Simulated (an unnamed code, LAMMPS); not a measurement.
## Timing tests on liquid Zn37Hg47Te84 at 1800 K (168 atoms)

Aim: time one geometry of liquid Zn37Hg47Te84 at 1800 K (168 atoms) under different solver settings. A setting counts as converged where the r.m.s. difference of forces stays under 1 % of the r.m.s. force.

Method: Kohn-Sham DFT, PBE, PAW (set soft_2), plane waves, in the unnamed code.

### Step 1. The structure

The cell holds 168 atoms: 37 Zn, 47 Hg and 84 Te. Its edges and angles: a = 17.580 Å, b = 17.580 Å, c = 17.580 Å, α = 90.0°, β = 90.0°, γ = 90.0°. 168 atoms (37 Zn, 47 Hg, 84 Te) placed at random at 6.9 g/cm³, melted at 2500 K for 10 ps at fixed volume with the Stillinger-Weber II-VI potential (Zhou et al., Phys. Rev. B 88, 085309 (2013)). Snapshot at the end of a hold of 5 ps at 1800 K and fixed volume.

Before any run, some limits are plain. The starting topology of bonds comes from the classical model, and needn't be the one that DFT or experiment would give. The Brillouin zone is sampled at Γ only, in a cell whose shortest periodic width is 18 Å. No spin–orbit coupling is included, so levels derived from the heavy atoms are approximate.

### Step 2. Making the structure

A classical potential makes the cell.

This step: classical MD, Stillinger-Weber II-VI potential (Zhou et al., Phys. Rev. B 88, 085309 (2013)) (LAMMPS 22 Jul 2025 - Update 4).

File in.lmp:

```
# melt-quench of Zn37Hg47Te84
units metal
atom_style atomic
boundary p p p
region box block 0 17.5796 0 17.5796 0 17.5796
create_box 3 box
mass 1 65.3800   # Zn
mass 2 200.5920   # Hg
mass 3 127.6000   # Te
create_atoms 1 random 37 89116 NULL overlap 2.29 maxtry 2000
create_atoms 2 random 47 89123 NULL overlap 2.29 maxtry 2000
create_atoms 3 random 84 89130 NULL overlap 2.29 maxtry 2000
pair_style sw
pair_coeff * * CdTeZnSeHgS0.sw Zn Hg Te
neigh_modify delay 0 every 1 check yes
thermo_style custom step time temp pe press density
thermo_modify norm yes
timestep 0.001
thermo 100
min_style cg
minimize 1e-4 1e-4 200 2000
reset_timestep 0
velocity all create 2500 89117 mom yes dist gaussian
fix lim all nve/limit 0.05
fix lan all langevin 2500 2500 0.1 89118 zero yes
thermo 500
run 1000 post no
unfix lim
unfix lan
thermo 1666
fix md all nvt temp 2500 2500 0.1
run 10000 post no
unfix md
thermo 1000
fix md all nvt temp 2500 1800 0.1
run 3000 post no
unfix md
compute msd all msd com yes
thermo 1250
fix md all nvt temp 1800 1800 0.1
run 5000 post no
print "== T1800: mean square displacement over the hold $(c_msd[4]:%.2f) A^2"
unfix md
uncompute msd
write_dump all custom T1800.dump id type xs ys zs modify sort id
```

Started as:

```console
$ lmp -in in.lmp -log none -nocite
```

Numbers of over 12 decimals in the logs are rounded to 6 here.

The log of the run:

```text
LAMMPS (22 Jul 2025 - Update 4)
Created orthogonal box = (0 0 0) to (17.5796 17.5796 17.5796)
Created 37 atoms
Created 47 atoms
Created 84 atoms
   Step          Time           Temp          PotEng         Press         Density
         0   0              0              0.24188787     260680.97      6.8970424
       100   0.1            0             -1.5437498     -1406.2158      6.8970424
       103   0.103          0             -1.5442486     -1787.8531      6.8970424
Minimization stats:
  Stopping criterion = energy tolerance
  Energy initial, next-to-last, final =
     0.241887869812927  -1.54411809049517  -1.54424862047949
  Force two-norm initial, final = 114.70522 0.506781
  Iterations, force evaluations = 103 149
   Step          Time           Temp          PotEng         Press         Density
         0   0              2500          -1.5442486      8822.0947      6.8970424
       500   0.5            2191.6848     -1.2196847      22524.851      6.8970424
      1000   1              2505.8817     -1.2526873      26294.589      6.8970424
   Step          Time           Temp          PotEng         Press         Density
      1000   1              2505.8817     -1.2526873      26294.589      6.8970424
      1666   1.666          2566.6404     -1.2305464      21850.481      6.8970424
      3332   3.332          2504.3673     -1.2274557      26734.202      6.8970424
      4998   4.998          2423.3098     -1.2311051      10896.453      6.8970424
      6664   6.664          2313.7358     -1.2307052      32422.921      6.8970424
      8330   8.33           2608.3096     -1.1753718      28906.958      6.8970424
[... 2 lines left out ...]
   Step          Time           Temp          PotEng         Press         Density
[... 4 lines left out ...]
   Step          Time           Temp          PotEng         Press         Density
[... 2 lines left out ...]
     16250   16.25          1860.4167     -1.3213578      11286.808      6.8970424
     17500   17.5           1732.602      -1.3027285      13107.097      6.8970424
     18750   18.75          1608.8119     -1.3174442      14337.301      6.8970424
     19000   19             1857.6666     -1.318729       21481.686      6.8970424
== T1800: mean square displacement over the hold 25.82 A^2
```

### Step 3. Plane waves

This run is the reference for what follows, at a cutoff of 420 eV.

File input.yaml:

```yaml
crystal:
  lattice:
    - [17.5796, 0.0, 0.0]
    - [0.0, 17.5796, 0.0]
    - [0.0, 0.0, 17.5796]
  atoms:
    - { symbol: Zn, position: [0.13442, 0.06482, 0.2123] }
    - { symbol: Zn, position: [0.18033, 0.99925, 0.80959] }
    - { symbol: Zn, position: [0.71224, 0.05762, 0.57142] }
    - { symbol: Zn, position: [0.93577, 0.02959, 0.19035] }
    - { symbol: Zn, position: [0.73938, 0.73968, 0.35369] }
    - { symbol: Zn, position: [0.27456, 0.21928, 0.70702] }
    - { symbol: Zn, position: [0.4656, 0.14921, 0.88005] }
    - { symbol: Zn, position: [0.30851, 0.24121, 0.26312] }
    - { symbol: Zn, position: [0.80273, 0.63542, 0.85278] }
    - { symbol: Zn, position: [0.65504, 0.19713, 0.08864] }
    - { symbol: Zn, position: [0.63032, 0.7201, 0.90038] }
    - { symbol: Zn, position: [0.13137, 0.82119, 0.95181] }
    - { symbol: Zn, position: [0.76007, 0.2084, 0.7142] }
    - { symbol: Zn, position: [0.82554, 0.6667, 0.09185] }
    - { symbol: Zn, position: [0.78431, 0.61197, 0.24226] }
    - { symbol: Zn, position: [0.34134, 0.77936, 0.85482] }
    - { symbol: Zn, position: [0.60521, 0.3469, 0.58084] }
    - { symbol: Zn, position: [0.11836, 0.89201, 0.36633] }
    - { symbol: Zn, position: [0.83074, 0.50007, 0.64202] }
    - { symbol: Zn, position: [0.60411, 0.47672, 0.65126] }
    - { symbol: Zn, position: [0.78565, 0.39457, 0.29047] }
    - { symbol: Zn, position: [0.95266, 0.05022, 0.59992] }
    - { symbol: Zn, position: [0.16823, 0.65174, 0.59896] }
    - { symbol: Zn, position: [0.99577, 0.68848, 0.47868] }
    - { symbol: Zn, position: [0.5198, 0.39508, 0.42442] }
    - { symbol: Zn, position: [0.97102, 0.34601, 0.04758] }
    - { symbol: Zn, position: [0.64271, 0.54657, 0.0986] }
    - { symbol: Zn, position: [0.27789, 0.7556, 0.05131] }
    - { symbol: Zn, position: [0.50128, 0.33087, 0.71704] }
    - { symbol: Zn, position: [0.35215, 0.97575, 0.00821] }
    - { symbol: Zn, position: [0.16, 0.45968, 0.77666] }
    - { symbol: Zn, position: [0.69291, 0.17192, 0.86628] }
    [... 130 atom lines left out ...]
    - { symbol: Te, position: [0.86663, 0.76922, 0.46329] }
    - { symbol: Te, position: [0.41171, 0.90938, 0.46661] }
    - { symbol: Te, position: [0.4408, 0.83099, 0.73326] }
    - { symbol: Te, position: [0.30857, 0.52362, 0.28205] }
    - { symbol: Te, position: [0.91566, 0.95486, 0.04285] }
    - { symbol: Te, position: [0.36162, 0.12742, 0.35051] }
kpoints:
  mp_grid: { grid: [1, 1, 1] }
hamiltonian:
  xc: pbe
scf:
  occupations: { method: fermi_dirac, width: 0.025 }
output:
  forces: true
```

Started as:

```console
$ dft run input.yaml --threads 56 --pin off --max-ram 81920MiB --backend cpu --events-out ev --progress --plain --runs-dir out
```

The log of the run:

```text
Engine: dft, aarch64-unknown-linux-gnu
Pseudopotentials: kind: paw
Pseudopotential: Zn, paw, valence charge 12, recommended cutoff 420 eV (normal), Zn.paw
Pseudopotential: Hg, paw, valence charge 20, recommended cutoff 420 eV (normal), Hg.paw
Pseudopotential: Te, paw, valence charge 16, recommended cutoff 420 eV (normal), Te.paw
[... 5 lines on functional and potentials left out ...]
Crystal: 168 atoms, lattice volume = 5432.841 Å³
Basis set: ecut = 420 eV, 106143 PW (Γ), exchange–correlation on 240×240×240 points (8 copies of the dense FFT grid, shifted against one another)
Bands: 1532, of which v1, the nominal top of the filled ones, is band 1364 counted from 1 (1363 counted from 0)
Symmetry: 1 space group operations
Space group: P1 (ITA 1), of the structure as read, at distance tolerance 1.8e-4 Å
k-points: 1
[... 7 lines on functional and potentials left out ...]
Initial density: superposition of atomic densities (neutral atoms: chi_scale 0, normalization atom), corrected by the library's trained network
Initial wavefunctions: pseudopotential atomic-orbital guess
Functional: x = pbe(κ = 0.804, μ = 0.219515), c = pbe(β = 0.066725)
SCF iter   1: F=—  HF=-1358322.609757 eV  |F-HF|=—  |Δ(HF+E_count)|=         —  Δρ=2.89e-3  dr2=3.24e0  ethr=1.77e-3  ⟨swp⟩=6.0  Hψ=5964  notcnv=0  defer=32
preconditioner: auto → LDOS  [metal: Δε(μ)=0.037 eV  Ē_g=8.244 eV  σ=0.025 eV  W_gap=0.35  n_scr=1356 (ndim 8)  ℏωp=19.6 eV  f_vac=0.104  D(μ)=83.09/eV (n_scr^D=436)  β→1.0]
SCF iter   2: F=—  HF=-1358322.506091 eV  |F-HF|=—  |Δ(HF+E_count)|=   1.04e-1  Δρ=1.83e-3  dr2=8.87e-1  ethr=1.19e-4  ⟨swp⟩=3.0  Hψ=2559  notcnv=0  defer=121
SCF iter   3: F=—  HF=-1358322.416166 eV  |F-HF|=—  |Δ(HF+E_count)|=   8.99e-2  Δρ=7.06e-4  dr2=1.00e-1  ethr=3.25e-5  ⟨swp⟩=5.0  Hψ=2624  notcnv=0  defer=121
SCF iter   4: F=—  HF=-1358322.407299 eV  |F-HF|=—  |Δ(HF+E_count)|=   8.87e-3  Δρ=3.86e-4  dr2=1.31e-2  ethr=3.67e-6  ⟨swp⟩=2.0  Hψ=2577  notcnv=0  defer=121
SCF iter   5: F=—  HF=-1358322.405075 eV  |F-HF|=—  |Δ(HF+E_count)|=   2.22e-3  Δρ=1.61e-4  dr2=2.24e-3  ethr=4.81e-7  ⟨swp⟩=2.0  Hψ=2084  notcnv=0  defer=121
SCF iter   6: F=—  HF=-1358322.404502 eV  |F-HF|=—  |Δ(HF+E_count)|=   5.73e-4  Δρ=5.06e-5  dr2=4.50e-4  ethr=8.22e-8  ⟨swp⟩=2.0  Hψ=2551  notcnv=0  defer=121
SCF iter   7: F=—  HF=-1358322.404653 eV  |F-HF|=—  |Δ(HF+E_count)|=   1.51e-4  Δρ=2.36e-5  dr2=9.04e-5  ethr=1.65e-8  ⟨swp⟩=2.0  Hψ=2441  notcnv=0  defer=121
SCF iter   8: F=—  HF=-1358322.403302 eV  |F-HF|=—  |Δ(HF+E_count)|=   1.35e-3  Δρ=1.30e-5  dr2=1.76e-5  ethr=3.31e-9  ⟨swp⟩=2.0  Hψ=2586  notcnv=0  defer=121
SCF iter   9: F=—  HF=-1358322.403300 eV  |F-HF|=—  |Δ(HF+E_count)|=   1.96e-6  Δρ=6.96e-6  dr2=5.16e-6  ethr=6.45e-10  ⟨swp⟩=2.0  Hψ=2075  notcnv=0  defer=121
SCF iter  10: F=—  HF=-1358322.403299 eV  |F-HF|=—  |Δ(HF+E_count)|=   5.53e-7  Δρ=2.74e-6  dr2=1.12e-6  ethr=1.89e-10  ⟨swp⟩=2.0  Hψ=2075  notcnv=0  defer=121
SCF iter  11: F=—  HF=-1358322.403299 eV  |F-HF|=—  |Δ(HF+E_count)|=   4.35e-8  Δρ=1.29e-6  dr2=2.25e-7  ethr=4.12e-11  ⟨swp⟩=2.0  Hψ=2586  notcnv=0  defer=121
SCF iter  12: F=-1358322.403299 eV  HF=-1358322.403299 eV  |F-HF|=5.10e-8  |Δ(HF+E_count)|=   3.03e-9  Δρ=7.54e-7  dr2=6.11e-8  ethr=3.67e-12  ⟨swp⟩=4.0  Hψ=3793  notcnv=0
SCF 1 converged in 12 iterations: F = -1358322.403299 eV  dr2 = 6.11e-8
  greatest PAW one-centre occupation: 1.000 electrons in one spin orbital (limit 2), on the Hg atom at site 76 (counted from 0), in its partial waves of l = 0
SCF converged after 12 iterations
Free energy (F): -1358322.403299 eV
Harris-Foulkes:  -1358322.403299 eV  (|F-HF|=5.10e-8)
Internal energy: -1358322.194554 eV  (E = F + TS)
E sigma→0 (E₀):  -1358322.298927 eV
Entropy (-TS):   -0.208745 eV (-1.243 meV/atom)
Fermi energy:    7.853927 eV
--- Per-component energies (eV) ---
  E_band       = -47070.195487
  E_kinetic    = 48303.777059
  E_local      = -362624.285247  (includes V_loc(G=0)·N_el)
  E_nonlocal   = 42.031644
  E_hartree    = 178724.655333
  E_xc         = -25790.853326
  E_vxc        = -22874.188917  (∫ρ·V_xc dr)
  E_paw        = -926653.811075  (= ΣΔE_a)
  E_vpaw       = -67366.862490  (= ΣTr[D̂ρ^β])
  E_aug_tail   = 0.014680  (compensation charges beyond the density's cutoff)
  E_ewald      = -270323.723623
  E_smearing   = -0.208745  (= −TS)
  E_closure    = -0.000000  (closes the sum)
  Σ components = -1358322.403299   (vs F -1358322.403299, Δ=0.00e0)
--- Forces (eV/Å), atoms counted from 1 ---
  atom   1  Zn     0.17568348    -0.45084806    -0.61031616
  atom   2  Zn     0.01147319     0.11281492    -0.66207875
  atom   3  Zn    -0.31992427    -0.10167946    -1.21420273
  atom   4  Zn     0.01136148    -0.58631587     0.17309987
  atom   5  Zn     0.67510171    -0.06934380     0.28886137
  atom   6  Zn     0.10482193     0.23187105    -0.44709432
  atom   7  Zn    -0.29354605    -0.21689486    -0.18562361
  atom   8  Zn    -0.19068522    -0.07946318     0.42184414
  atom   9  Zn     0.60035333     0.15870294     0.32714273
  atom  10  Zn    -0.14828894     0.02904605     0.42937474
  atom  11  Zn    -0.26157926     0.33200360    -0.11862556
  atom  12  Zn     0.47032046     0.46275005     0.29273496
  atom  13  Zn    -0.14222941     0.18581149     0.21507818
  atom  14  Zn     0.81952312     0.79283011     0.17096720
[...]
atom 167  Te    -0.04426659     0.07964984     0.55256939
  atom 168  Te     0.60613772     0.04634931     0.47281517
  max |Σ_I F_I| component: 3.26e-5 eV/Å
```

Run time: 75 s. Hardware: 56 threads of Arm Neoverse N1, host not shared; peak memory 16 GiB.

Read from the output:

- free energy: -1358322.4033 eV
- free energy per atom: -8085.2524 eV/atom
- SCF cycles: 12
- r.m.s. force component: 0.6335 eV/Å
- longest force: 3.749 eV/Å
- Fermi energy: 7.854 eV

The r.m.s. force component of 0.63 eV/Å sets the scale for the differences below.

### Step 4. Band solver Davidson

A setting of the solver is changed; the run shows what that does to the time, and whether the result stays.

Edit input.yaml of step 3 so:

```diff
@@ -13,2 +13,3 @@
   occupations: { method: fermi_dirac, width: 0.025 }
+  eigensolver: { kind: davidson }
 output:
```

The log of the run:

```text
[...]
Crystal: 168 atoms, lattice volume = 5432.841 Å³
Basis set: ecut = 420 eV, 106143 PW (Γ), exchange–correlation on 240×240×240 points (8 copies of the dense FFT grid, shifted against one another)
Bands: 1532, of which v1, the nominal top of the filled ones, is band 1364 counted from 1 (1363 counted from 0)
Symmetry: 1 space group operations
[...]
k-points: 1
[...]
SCF iter   1: F=—  HF=-1358322.588740 eV  |F-HF|=—  |Δ(HF+E_count)|=         —  Δρ=2.88e-3  dr2=3.17e0  ethr=1.77e-3  ⟨swp⟩=9.0  Hψ=6306  notcnv=0
[...]
SCF iter  11: F=—  HF=-1358322.403299 eV  |F-HF|=—  |Δ(HF+E_count)|=   1.53e-7  Δρ=1.44e-6  dr2=3.23e-7  ethr=4.84e-11  ⟨swp⟩=5.0  Hψ=3035  notcnv=0  defer=1
SCF iter  12: F=-1358322.403299 eV  HF=-1358322.403299 eV  |F-HF|=6.75e-8  |Δ(HF+E_count)|=   1.44e-8  Δρ=7.74e-7  dr2=6.22e-8  ethr=3.66e-11 (applied; sched 1.18e-11)  ⟨swp⟩=4.0  Hψ=2916  notcnv=0  defer=1
SCF 1 converged in 12 iterations: F = -1358322.403299 eV  dr2 = 6.22e-8
  Residual-converged pass: ⟨swp⟩=4.0  Hψ=3292  notcnv=0  max |occ|·‖R‖ = 6.2e-6 eV (tolerance 6.7e-6 eV)  dr2=7.10e-8  dr2_onsite=2.41e-8  max |Δocc| = 2.3e-10
[...]
SCF converged after 12 iterations
Free energy (F): -1358322.403299 eV
[...]
Internal energy: -1358322.194555 eV  (E = F + TS)
E sigma→0 (E₀):  -1358322.298927 eV
Entropy (-TS):   -0.208744 eV (-1.243 meV/atom)
Fermi energy:    7.853927 eV
[...]
Σ components = -1358322.403299   (vs F -1358322.403299, Δ=0.00e0)
--- Forces (eV/Å), atoms counted from 1 ---
  atom   1  Zn     0.17568258    -0.45085001    -0.61031461
  atom   2  Zn     0.01147174     0.11281591    -0.66207557
  atom   3  Zn    -0.31992106    -0.10167942    -1.21420093
  atom   4  Zn     0.01136232    -0.58631756     0.17310095
[...]
atom 168  Te     0.60613806     0.04634996     0.47281648
  max |Σ_I F_I| component: 7.55e-5 eV/Å
```

Run time: 3.5 min. Hardware: 56 threads; peak memory 21 GiB.

Forces differ from the reference by 0.003 meV/Å r.m.s., 5.0e-4 % of their size. It took 2.8 times the reference's time.

### Step 5. Double precision throughout

A setting of the solver is changed; the run shows what that does to the time, and whether the result stays.

Edit input.yaml of step 4 so:

```diff
@@ -13,4 +13,5 @@
   occupations: { method: fermi_dirac, width: 0.025 }
-  eigensolver: { kind: davidson }
 output:
   forces: true
+basis:
+  precision: f64
```

The log of the run:

```text
[...]
Crystal: 168 atoms, lattice volume = 5432.841 Å³
Basis set: ecut = 420 eV, 106143 PW (Γ), exchange–correlation on 240×240×240 points (8 copies of the dense FFT grid, shifted against one another)
Bands: 1532, of which v1, the nominal top of the filled ones, is band 1364 counted from 1 (1363 counted from 0)
Symmetry: 1 space group operations
[...]
k-points: 1
[...]
SCF iter   1: F=—  HF=-1358322.608734 eV  |F-HF|=—  |Δ(HF+E_count)|=         —  Δρ=2.89e-3  dr2=3.24e0  ethr=1.77e-3  ⟨swp⟩=6.0  Hψ=5964  notcnv=0  defer=32
[...]
SCF iter  11: F=—  HF=-1358322.403299 eV  |F-HF|=—  |Δ(HF+E_count)|=   4.33e-8  Δρ=1.29e-6  dr2=2.25e-7  ethr=4.12e-11  ⟨swp⟩=2.0  Hψ=2586  notcnv=0  defer=121
SCF iter  12: F=-1358322.403299 eV  HF=-1358322.403299 eV  |F-HF|=5.03e-8  |Δ(HF+E_count)|=   3.96e-9  Δρ=7.53e-7  dr2=6.11e-8  ethr=3.67e-12  ⟨swp⟩=4.0  Hψ=3793  notcnv=0
SCF 1 converged in 12 iterations: F = -1358322.403299 eV  dr2 = 6.11e-8
[...]
SCF converged after 12 iterations
Free energy (F): -1358322.403299 eV
[...]
Internal energy: -1358322.194554 eV  (E = F + TS)
E sigma→0 (E₀):  -1358322.298927 eV
Entropy (-TS):   -0.208745 eV (-1.243 meV/atom)
Fermi energy:    7.853927 eV
[...]
Σ components = -1358322.403299   (vs F -1358322.403299, Δ=0.00e0)
--- Forces (eV/Å), atoms counted from 1 ---
  atom   1  Zn     0.17568348    -0.45084808    -0.61031617
  atom   2  Zn     0.01147320     0.11281491    -0.66207875
  atom   3  Zn    -0.31992428    -0.10167943    -1.21420276
  atom   4  Zn     0.01136148    -0.58631586     0.17309987
[...]
atom 168  Te     0.60613778     0.04634928     0.47281514
  max |Σ_I F_I| component: 3.29e-5 eV/Å
```

Wall time 3.1 min (56 threads); peak memory 14 GiB; 2.6 h of CPU time.

Forces differ from the reference by 0 meV/Å r.m.s., 0 % of their size. It took 2.5 times the reference's time. The change had no effect here: energy, forces and cycles are those of the reference.

### Step 6. Exchange-correlation on the plain grid

A setting of the solver is changed; the run shows what that does to the time, and whether the result stays.

Edit input.yaml of step 5 so:

```diff
@@ -16,2 +16,2 @@
 basis:
-  precision: f64
+  xc_grid: 1
```

Wall time 74 s (56 threads); peak memory 16 GiB.

It converged in 12 SCF cycles; the log is left out.

Forces differ from the reference by 0.15 meV/Å r.m.s., 0.023 % of their size, well within a tolerance of 1 %. It took 1.00 times the reference's time.

### Step 7. Looser SCF threshold

A setting of the solver is changed; the run shows what that does to the time, and whether the result stays.

Edit input.yaml of step 6 so:

```diff
@@ -13,5 +13,4 @@
   occupations: { method: fermi_dirac, width: 0.025 }
+  convergence: { dr2_threshold: 0.0001 }
 output:
   forces: true
-basis:
-  xc_grid: 1
```

Wall time 55 s (56 threads); peak memory 16 GiB.

The program notes that the SCF threshold is loose for forces.

It converged in 7 SCF cycles; the log is left out.

Forces differ from the reference by 0.23 meV/Å r.m.s., 0.037 % of their size, well within a tolerance of 1 %. It took 0.74 times the reference's time.

### Step 8. Tighter SCF threshold

A setting of the solver is changed; the run shows what that does to the time, and whether the result stays.

Edit input.yaml of step 7 so:

```diff
@@ -13,3 +13,3 @@
   occupations: { method: fermi_dirac, width: 0.025 }
-  convergence: { dr2_threshold: 0.0001 }
+  convergence: { dr2_threshold: 1.0e-10 }
 output:
```

Wall time 1.8 min (56 threads); peak memory 16 GiB; 1.6 h of CPU time.

It converged in 17 SCF cycles; the log is left out.

Forces differ from the reference by 0.005 meV/Å r.m.s., 8.0e-4 % of their size, well within a tolerance of 1 %. It took 1.5 times the reference's time.

(Continued in part 2 of 2.)

[Logs are printed without paths, hosts, clocks, repeated set-up lines and the standing remarks that a program may print on its own settings, such as how far it seeks lower states.]

[Hosts, paths, dates, database ids (printed as entryN), source tags and the programs' standing remarks are cut or masked in the printed files.]
